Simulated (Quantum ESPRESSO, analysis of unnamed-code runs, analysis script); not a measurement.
**Na_Al in AlN (P6_3mc): levels and formation energies (Quantum ESPRESSO)**

The cell holds 72 atoms: 35 Al, 36 N and 1 Na. Its edges and angles: a = 9.345 Å, b = 9.345 Å, c = 9.978 Å, α = 90.0°, β = 90.0°, γ = 120.0°. It derives from AlN (space group P6_3mc). Nearest the centre at fractional (0.444, 0.556, 0.500): Na34 at 0.04 Å, N40 at 2.17 Å, N43 at 2.18 Å, N11 at 2.18 Å, N35 at 2.19 Å, N36 at 3.06 Å, Al37 at 3.11 Å, Al45 at 3.11 Å.

```yaml
method: Quantum ESPRESSO plane-wave DFT, PBEsol, GBRV 1.5 PBEsol potentials; relaxation of all atoms of a defect supercell (and 2 further levels or steps)
program: Quantum ESPRESSO 7.5 and analysis script
settings_of_one_run: k points one point (1/4, 1/4, 1/4), cutoff 544.228 eV, 152 bands, valence N: 5.0, Al: 3.0, Na: 9.0 e, potential kinds N: us, Al: us, Na: us, pp set GBRV 1.5 PBEsol, ecut scale 0.9, cell from relaxed with Quantum ESPRESSO at this level in an earlier run
cost: 4 runs, 27 min in all on 4 MPI ranks of Arm Neoverse V1, shared host (the runs of this entry)
notes: The program’s warnings: SCF correction compared to forces is large. Keep in mind: one k-point off the zone centre stands for the whole zone; PBEsol makes the gap too small and tends to spread out bound carriers.
gap_of_the_host: 4.08 eV
level_0_minus_1: 0.81 eV above the valence top
level_minus_1_minus_2: 1.44 eV above the valence top
formation_energy_at_charge_0_fermi_level_at_the_valence_top_the_exchanged_atoms_from_their_elements: 7.35 eV
formation_energy_at_charge_minus_1_fermi_level_at_the_valence_top_the_exchanged_atoms_from_their_elements: 8.16 eV
formation_energy_at_charge_minus_2_fermi_level_at_the_valence_top_the_exchanged_atoms_from_their_elements: 9.61 eV
```

With Quantum ESPRESSO, Na_Al has (0/−1) at 0.81 and (−1/−2) at 1.44 eV above the valence top, in a gap of 4.08 eV (charges −2 to 0 were run). The largest correction, 1.127 eV at charge −2, is 1.044 eV from the point charge and 0.083 eV from the shift.

[Logs are printed without paths, hosts, clocks, repeated set-up lines and the standing remarks that a program may print on its own settings, such as how far it seeks lower states.]

[Hosts, paths, dates, database ids (printed as entryN), source tags and the programs' standing remarks are cut or masked in the printed files.]
